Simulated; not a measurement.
**Where H_F puts its levels in the gap of KAsF6 (R-3)**

Aim: at which Fermi levels does H_F in KAsF6 (R-3) change its charge? The model is a cell of 64 host atoms with 1 F taken out and 1 H put in.

Calculated with an electronic-structure code; place-levels on PBEsol runs: charge-transition levels and formation energies with image-charge correction and potential alignment at the atomic sites.

## (1) Starting point

The cell holds 64 atoms: 8 K, 8 As, 47 F and 1 H. Its edges and angles: a = 9.871 Å, b = 9.871 Å, c = 9.871 Å, α = 98.2°, β = 98.2°, γ = 98.2°. It derives from KAsF6 (space group R-3). Nearest the centre at fractional (0.388, 0.361, 0.538): H14 at 0.00 Å, As58 at 1.75 Å, F23 at 2.46 Å, F37 at 2.46 Å, F32 at 2.50 Å, F43 at 2.50 Å, K9 at 2.91 Å, F11 at 2.93 Å.

Structure file:

```xyz
64
Lattice="7.4595 4.3068 4.8216 -7.4595 4.3068 4.8216 0.0000 -8.6135 4.8216" Properties=species:S:1:pos:R:3 pbc="T T T"
K     0.0000    0.0000    3.6162
As    0.0000    0.0000    0.0000
F    -2.4125    1.6239    3.4377
F    -0.2001   -2.9012    3.4377
F    -2.6126   -1.2774    3.7947
F     0.2001    2.9012    3.7947
F     2.4125   -1.6239    3.7947
F     2.6126    1.2774    3.4377
K     0.0000   -4.3068    6.0271
As    0.0000   -4.3068    2.4108
F    -2.4125   -2.6829    5.8485
F    -0.2001   -7.2080    5.8485
F    -2.6126   -5.5841    6.2056
H     0.2001   -1.4055    6.2056
F     2.4125   -5.9306    6.2056
F     2.6126   -3.0294    5.8485
K    -3.7298    2.1534    6.0271
As   -3.7298    2.1534    2.4108
F    -6.1423    3.7773    5.8485
F    -3.9298   -0.7478    5.8485
F    -6.3423    0.8760    6.2056
F    -3.5297    5.0546    6.2056
F    -1.3173    0.5295    6.2056
F    -1.1172    3.4307    5.8485
K    -3.7298   -2.1534    8.4379
As   -3.7298   -2.1534    4.8216
F    -6.1423   -0.5295    8.2594
F    -3.9298   -5.0546    8.2594
F    -6.3423   -3.4307    8.6164
F    -3.5297    0.7478    8.6164
F    -1.3173   -3.7773    8.6164
F    -1.1172   -0.8760    8.2594
K     3.7298    2.1534    6.0271
As    3.7298    2.1534    2.4108
F     1.3173    3.7773    5.8485
F     3.5297   -0.7478    5.8485
F     1.1172    0.8760    6.2056
F     3.9298    5.0546    6.2056
F     6.1423    0.5295    6.2056
F     6.3423    3.4307    5.8485
K     3.7298   -2.1534    8.4379
As    3.7298   -2.1534    4.8216
F     1.3173   -0.5295    8.2594
F     3.5297   -5.0546    8.2594
F     1.1172   -3.4307    8.6164
F     3.9298    0.7478    8.6164
F     6.1423   -3.7773    8.6164
F     6.3423   -0.8760    8.2594
K     0.0000    4.3068    8.4379
As    0.0000    4.3068    4.8216
F    -2.4125    5.9306    8.2594
F    -0.2001    1.4055    8.2594
F    -2.6126    3.0294    8.6164
F     0.2001    7.2080    8.6164
F     2.4125    2.6829    8.6164
F     2.6126    5.5841    8.2594
K     0.0000    0.0000   10.8487
As    0.0000    0.0000    7.2325
F    -2.4125    1.6239   10.6702
F    -0.2001   -2.9012   10.6702
F    -2.6126   -1.2774   11.0272
F     0.2001    2.9012   11.0272
F     2.4125   -1.6239   11.0272
F     2.6126    1.2774   10.6702
```

Screening for the image-charge correction: ε∞ = (1.98, 1.98, 2.03), ε0 = (8.00, 8.00, 5.61), from a response run on this crystal (DFPT, PBEsol) at that run's own cell.

The cell's shortest repeat is 9.9 Å.

## (2) The runs of each charge state

Levels follow from differences of total energies between charge states, each relaxed by itself.

Each atom starts 0.05 Å or so off its site in a random direction. Forces are taken at one point at (¼, ¼, ¼). The cell holds 1 electron more than the neutral one, with a uniform background that keeps it neutral on the whole. The electron count is odd, so at least one spin is unpaired; this run locks the moment at 1 μB.

The sampling was tested on the host first: at the k-points planned (1x1x1 shifted 0.25 0.25 0.25) its energy lies 0.000 eV an atom from the dense-mesh value, under the bound of 0.02 eV set for this test; that bounds the host's error, not the defect's.

One state's input; the others differ in charge, spin, start and seed, and in occupations where the table says so.

Contents of qm1_M1.relax/input.yaml:

```yaml
crystal:
  lattice:
    - [3.72977323, 2.15338558, 2.41082324]
    - [-3.72977323, 2.15338558, 2.41082324]
    - [0.0, -4.30677116, 2.41082324]
  atoms:
    - { symbol: K, position: [0.5, 0.5, 0.5] }
    - { symbol: As, position: [0.0, 0.0, 0.0] }
    - { symbol: F, position: [0.27758829, 0.92441315, 0.22395147] }
    - { symbol: F, position: [0.22395147, 0.27758829, 0.92441315] }
    - { symbol: F, position: [0.07558685, 0.77604853, 0.72241171] }
    - { symbol: F, position: [0.77604853, 0.72241171, 0.07558685] }
    - { symbol: F, position: [0.72241171, 0.07558685, 0.77604853] }
    - { symbol: F, position: [0.92441315, 0.22395147, 0.27758829] }
  supercell: [2, 2, 2]
  defects: [{ substitution: { at: 13, symbol: H } }]
total_charge: -1
basis:
  ecutwfc: 420
  xc_grid: 2
hamiltonian:
  xc: pbesol
kpoints:
  mp_grid: { grid: [1, 1, 1], shift: [0.25, 0.25, 0.25] }
magnetization:
  spin_polarized: true
  initial_magnetization: 1
  spin_locking: { lock_magnetization: hard }
scf:
  occupations: { method: fixed }
  max_iter: 100
output:
  forces: true
  charged_corrections: { epsilon: [1.98, 1.98, 2.03], static_epsilon: [8.0, 8.0, 5.61] }
relax:
  f_tol: 0.02
  max_steps: 80
  random_displacement: { amplitude: 0.05, seed: 3879 }
checkpoint:
  write: "../qm1_M1.relax.run"
  compress: false
  write_wavefunctions: true
  write_every: 100000
```

Started as:

```console
$ dft run input.yaml --threads 4 --pin off --max-ram 7536MiB --backend cpu --events-out ev --progress --plain --runs-dir out
```

Defect states can disperse in a cell of this size, so the energy is taken again at a 2×2×2 shifted mesh, on the relaxed structure.

The run of this state that the levels use, under PBEsol:

Contents of qm1_M1.point/input.yaml:

```yaml
crystal:
  checkpoint: "../qm1_M1.relax.run"
  host: checkpoint
total_charge: -1
basis:
  ecutwfc: 420
  xc_grid: 2
hamiltonian:
  xc: pbesol
kpoints:
  mp_grid: { grid: [2, 2, 2], shift: [0.5, 0.5, 0.5] }
magnetization:
  spin_polarized: true
  initial_magnetization: 1
  spin_locking: { lock_magnetization: hard }
scf:
  occupations: { method: fermi_dirac, width: 0.01 }
  max_iter: 100
output:
  forces: true
  eigenvalues: true
  charged_corrections:
    epsilon: [1.98, 1.98, 2.03]
    static_epsilon: [8.0, 8.0, 5.61]
    defect_position: [0.388024, 0.361206, 0.537793]
  eigenstates: { localisation: true }
  populations: true
  efg: {}
  band_densities: [{ bands: [v1, v1] }, { bands: [c1, c1] }]
  write_density: true
  write_potential: true
  volumetric_format: npy
  elf: true
checkpoint:
  read: "../qm1_M1.relax.run"
  write: "../qm1_M1.point.run"
  compress: false
  write_wavefunctions: false
  write_every: 100000
```

Relaxations under PBEsol at one point at (¼, ¼, ¼); times on 4 threads of Arm Neoverse V2, shared host:

| charge | moment (μB) | occupations | outcome | steps | largest displacement against the far atoms (Å) | time |
| --- | --- | --- | --- | --- | --- | --- |
| −1 | 1 | fixed | converged | 12 | 0.47 | 5.6 min |
| 0 | 0 | fixed | converged | 8 | 0.34 | 100 s |
| +1 | 1 | fixed | converged | 34 | 1.77 | 15 min |

Single points under PBEsol at a 2×2×2 shifted mesh; times on 4 threads of Arm Neoverse V2, shared host:

| charge | moment (μB) | occupations | outcome | time |
| --- | --- | --- | --- | --- |
| −1 | 1 | fermi-dirac | converged | 2.8 min |
| 0 | 0 | fermi-dirac | converged | 75 s |
| +1 | 1 | fermi-dirac | converged | 2.4 min |

Distances (Å) from H14 to the nearest atoms after relaxation with PBEsol:

| charge | moment (μB) | 1. | 2. | 3. | 4. | 5. | 6. |
| --- | --- | --- | --- | --- | --- | --- | --- |
| −1 | 1 | As 1.51 | F 2.37 | F 2.38 | F 2.39 | F 2.39 | F 2.73 |
| 0 | 0 | As 1.51 | F 2.38 | F 2.38 | F 2.38 | F 2.39 | F 2.78 |
| +1 | 1 | F 1.01 | F 1.38 | F 2.40 | F 2.64 | As 2.75 | As 2.76 |

## (3) Placing the levels, PBEsol

A charged cell interacts with its images and the background, and its potential has another zero than the host's. place-levels removes the first by a point-charge model, screened by the static dielectric constant since the ions have relaxed around the charge, and the second by comparing potentials at atoms far from the defect.

The host is a run of the defect-free crystal in the same cutoffs, grids and k-points, so that basis and sampling errors cancel in part in the differences. The host is run in a cell of 8 atoms on a matching mesh. Its band edges are searched through the zone by a band path, so the gap is smaller than, or equal to, that on the mesh. Chemical potentials are energies per atom of F (F2 molecule) and H (H2 molecule), run with the same functional and cutoff.

Contents of levels.point.yaml:

```yaml
host:
  run: host.point.run
states: [qm1_M1.point.run, q0.point.run, qp1_M1.point.run]
geometry_from:
  qm1_M1.point.run: qm1_M1.relax.run
  q0.point.run: q0.relax.run
  qp1_M1.point.run: qp1_M1.relax.run
  host.point.run: host.relax.run
chemical_potentials:
  F:
    energy: -797.642924
    dataset: <sha256 of the dataset>
  H:
    energy: -15.609288
    dataset: "<sha256 of the dataset>"
epsilon: [1.98, 1.98, 2.03]
static_epsilon: [8.0, 8.0, 5.61]
vertical:
  - { from: qm1_M1.point.run, to: qm1_M1.point_neutral.run }
  - { from: qp1_M1.point.run, to: qp1_M1.point_neutral.run }
```

Started as:

```console
$ dft place-levels levels.point.yaml -- --threads 4 --pin off --max-ram 7536MiB
```

Numbers of over 12 decimals in the logs are rounded to 6 here.

The program printed:

```text
[... repeated set-up lines and file paths are left out, and long positions are rounded to six places ...]
(+1/0) 2.333 eV above the valence edge, 2.973 eV under the conduction edge
(0/-1) 5.316 eV above the valence edge, in the conduction band
formation energy of charge +1: +0.674 eV with the Fermi level at the valence edge
formation energy of charge 0: +3.007 eV with the Fermi level at the valence edge
formation energy of charge -1: +8.323 eV with the Fermi level at the valence edge
vertical -1 to 0: no energy, since no alignment is typed
  the change from vertical[0].from (qm1_M1.point.run) to vertical[0].to (qm1_M1.point_neutral.run): by its potential at epsilon [1.98, 1.98, 2.03] it stands at 0.497 0.497 0.991, with an rms radius of about 1.5 Å (0.8 0.8 0.9 Å across the planes of the cell's [...]
vertical +1 to 0: no energy, since no alignment is typed
  the change from vertical[1].from (qp1_M1.point.run) to vertical[1].to (qp1_M1.point_neutral.run): by its potential at epsilon [1.98, 1.98, 2.03] it stands at 0.469 0.509 0.507, with an rms radius of about 1.4 Å (0.4 1.0 0.9 Å across the planes of the cell's [...]
  edges by pbesol, gap 5.306 eV; the host is sampled to repeats of 25.86 Å
  the defect's cells are sampled to repeats of 25.86 Å, like sampling
  charge +1: -88294.5724 eV with its correction of +0.190 eV, at epsilon [8, 8, 5.61], aligned at sites: -0.1044 eV, mean over 34 atomic sites at or beyond 4.94 Å from the defect at [0.3880, 0.3612, 0.5378], with +0.000000 for the charge's moments and without [...]
  charge 0: +0.000 eV for its dipole among its images, +0.000 omitted
  charge -1: -88285.9058 eV with its correction of +0.259 eV, at epsilon [8, 8, 5.61], aligned at sites: +0.0355 eV, mean over 34 atomic sites at or beyond 4.94 Å from the defect at [0.3880, 0.3612, 0.5378], with -0.019495 for the charge's moments and without [...]
  of states[2] (qp1_M1.point.run): its alignment with the host at atomic sites is doubtful: the mean over the far sites moves by +0.0935 eV from their farther parts to their nearer, more than 0.05 eV. [...]
  of states[0] (qm1_M1.point.run): its alignment with the host at atomic sites is doubtful: the mean over the far sites moves by +0.2638 eV from their farther parts to their nearer, more than 0.05 eV. [...]
  of vertical[1].from (qp1_M1.point.run): stability_check_not_made
```

The job ended after 0.25 s (4 threads of Arm Neoverse V2, shared host).

Levels between the charges placed, in eV above the valence top:

```
        gap (eV)  (+1/0)  (0/−1)
PBEsol      5.31    2.33    5.32
```

Corrections by state:

```
charge  moment (μB)  image terms and alignment (eV)  band filling (eV)                               ε used  over the lowest of its charge, as the program ranks them, band filling apart (eV)
    +1          1.0                           0.190                  -  principal values (5.61, 8.00, 8.00)                                                                              0.000
     0          0.0                           0.000                  -                                    -                                                                              0.000
    −1          1.0                           0.259                  -  principal values (5.61, 8.00, 8.00)                                                                              0.000
```

The charged structures listed were also run neutral, and place-levels reads from each pair, by the potential or the spins, how wide the charge is by which they differ; that can be the carrier of either run.

```csv
charge,rms radius (Å),spread where it is widest against the cell (Å),wide from (Å),reading
+1,1.4,0.99,1.67,narrow
−1,1.5,0.87,1.67,narrow
```

The neutral runs of these pairs need not share the spin of the lowest neutral state, and very wide values only mean spread over the cell.

From the program's caveats on the states, each cut to its opening words:

- charge +1 (1 μB): its alignment with the host at atomic sites is doubtful: the mean over the far sites moves by +0.0935 eV from their farther parts to their nearer, more than [...]
- charge +1 (1 μB): flagged: stability check not made
- charge −1 (1 μB): its alignment with the host at atomic sites is doubtful: the mean over the far sites moves by +0.2638 eV from their farther parts to their nearer, more than [...]
- charge −1 (1 μB): the far atoms show a dipole or second moment of the defect's charge, for which the correction takes or leaves out 0.483 eV: further moments aren't read, and [...]

Chemical potentials of the elements' reference phases, run alike. Formation energy by charge state (elemental references; gap 5.31 eV):

```csv
charge,at valence top (eV),at conduction bottom (eV),correction included (eV)
+1,0.67,5.98,0.19
0,3.01,3.01,0.00
−1,8.32,3.02,0.26
```

(Fermi level (eV), lowest formation energy (eV)): (0.00, 0.67), (0.48, 1.16), (0.96, 1.64), (1.45, 2.12), (1.93, 2.60), (2.41, 3.01), (2.90, 3.01), (3.38, 3.01), (3.86, 3.01), (4.34, 3.01), (4.82, 3.01), (5.31, 3.01)

## (4) Effect of the sampling

The relaxations' own energies give the levels at their sampling, for comparison.

Contents of levels.relax_mesh.yaml:

```yaml
host:
  run: host.relax.run
states: [qm1_M1.relax.run, q0.relax.run, qp1_M1.relax.run]
chemical_potentials:
  F:
    energy: -797.642924
    dataset: <sha256 of the dataset>
  H:
    energy: -15.609288
    dataset: "<sha256 of the dataset>"
```

Started as:

```console
$ dft place-levels levels.relax_mesh.yaml -- --threads 4 --pin off --max-ram 7536MiB
```

The program printed:

```text
(+1/0) 2.333 eV above the valence edge, 2.973 eV under the conduction edge
(0/-1) 5.322 eV above the valence edge, in the conduction band
formation energy of charge +1: +0.674 eV with the Fermi level at the valence edge
formation energy of charge 0: +3.007 eV with the Fermi level at the valence edge
formation energy of charge -1: +8.329 eV with the Fermi level at the valence edge
  edges by pbesol, gap 5.306 eV; the host is sampled to repeats of 14.92 Å
[... the lines on each state left out ...]
```

It took 0.08 s on 4 threads.

Levels between neighbouring charges, in eV above the valence top:

```
                        gap (eV)  (+1/0)  (0/−1)
one point at (¼, ¼, ¼)      5.31    2.33    5.32
  a 2×2×2 shifted mesh      5.31    2.33    5.32
```

Going from one point at (¼, ¼, ¼) to a 2×2×2 shifted mesh moves the levels that carry no band-filling term by up to 0.01 eV and formation energies against the elements by up to 0.01 eV.

## (5) A changed set-up

A choice is tested by changing it alone.

levels.try1.yaml is levels.point.yaml with these lines changed:

```diff
-epsilon: [1.98, 1.98, 2.03]
-static_epsilon: [8.0, 8.0, 5.61]
+epsilon: 500.0
+static_epsilon: 500.0
```

Started as:

```console
$ dft place-levels levels.try1.yaml -- --threads 4 --pin off --max-ram 7536MiB
```

The program printed:

```text
(+1/0) 2.527 eV above the valence edge, 2.779 eV under the conduction edge
(0/-1) 5.130 eV above the valence edge, 0.176 eV under the conduction edge
formation energy of charge +1: +0.480 eV with the Fermi level at the valence edge
formation energy of charge 0: +3.007 eV with the Fermi level at the valence edge
formation energy of charge -1: +8.137 eV with the Fermi level at the valence edge
vertical -1 to 0: no energy, since no alignment is typed
vertical +1 to 0: no energy, since no alignment is typed
  edges by pbesol, gap 5.306 eV; the host is sampled to repeats of 25.86 Å
[... the lines on each state left out ...]
```

It took 0.25 s on 4 threads of Arm Neoverse V2, shared host.

The change: a very large dielectric constant, which removes the point-charge term and changes the alignment.

Levels in eV above the valence top; the changed ones are not the defect's:

```
           gap (eV)  (+1/0)  (0/−1)
  changed      5.31    2.53    5.13
as set up      5.31    2.33    5.32
```

The largest shift is 0.19 eV.

## (6) Outcome

```yaml
gap_of_the_host: 5.31 eV (PBEsol)
level_plus_1_over_0: 2.33 eV above the valence top
level_0_minus_1: 5.32 eV above the valence top, past the conduction bottom
lowest_of_the_charges_placed_just_above_the_valence_top_0p02_ev: +1
lowest_of_the_charges_placed_just_below_the_conduction_bottom_0p02_ev: 0
lowest_formation_energy_at_mid_gap_of_the_charges_run_elemental_references: 3.01 eV
```

**Reading.** Of the charges placed (−1, 0 and +1), the lowest changes at 2.33 eV (+1/0) above the valence top, in a gap of 5.31 eV. (0/−1) lies 0.01 eV from a band edge, less than the doubt on such levels. Charges above +1 were not placed, so these runs say nothing of levels that involve them. States placed: +1 at 1 μB; 0 at 0 μB; −1 at 1 μB. Other spin states or structures, where not listed, weren't placed. At charge +1 the atom put in ends up to 1.8 Å from its starting place, so the name tells the start alone and the levels can join different sites. H is taken at its element; compounds, which aren't counted here, bound the chemical potentials and would shift these formation energies. Going from one point at (¼, ¼, ¼) to a 2×2×2 shifted mesh moves the levels that carry no band-filling term by up to 0.01 eV and formation energies against the elements by up to 0.01 eV. The program doubts the alignment of potentials for at least one state, a sign that the cell is small. Keep in mind: PBEsol makes the gap too small and tends to spread out bound carriers; where a gas molecule sets a chemical potential or the host's formation energy, its binding is uncorrected.

[Logs are printed without paths, hosts, clocks, repeated set-up lines and the standing remarks that a program may print on its own settings, such as how far it seeks lower states.]

[Hosts, paths, dates, database ids (printed as entryN), source tags and the programs' standing remarks are cut or masked in the printed files.]

[Where a table of states has a column of steps, it counts the stored structures, which are thinned; the runs took as many ionic steps or more.]

[A defect's name tells the site on which it was built; relaxed atoms can leave that site.]

[For some hosts the program warned that the k-mesh of the response run may be too coarse for force constants and the static dielectric constant; such warnings are not shown here.]
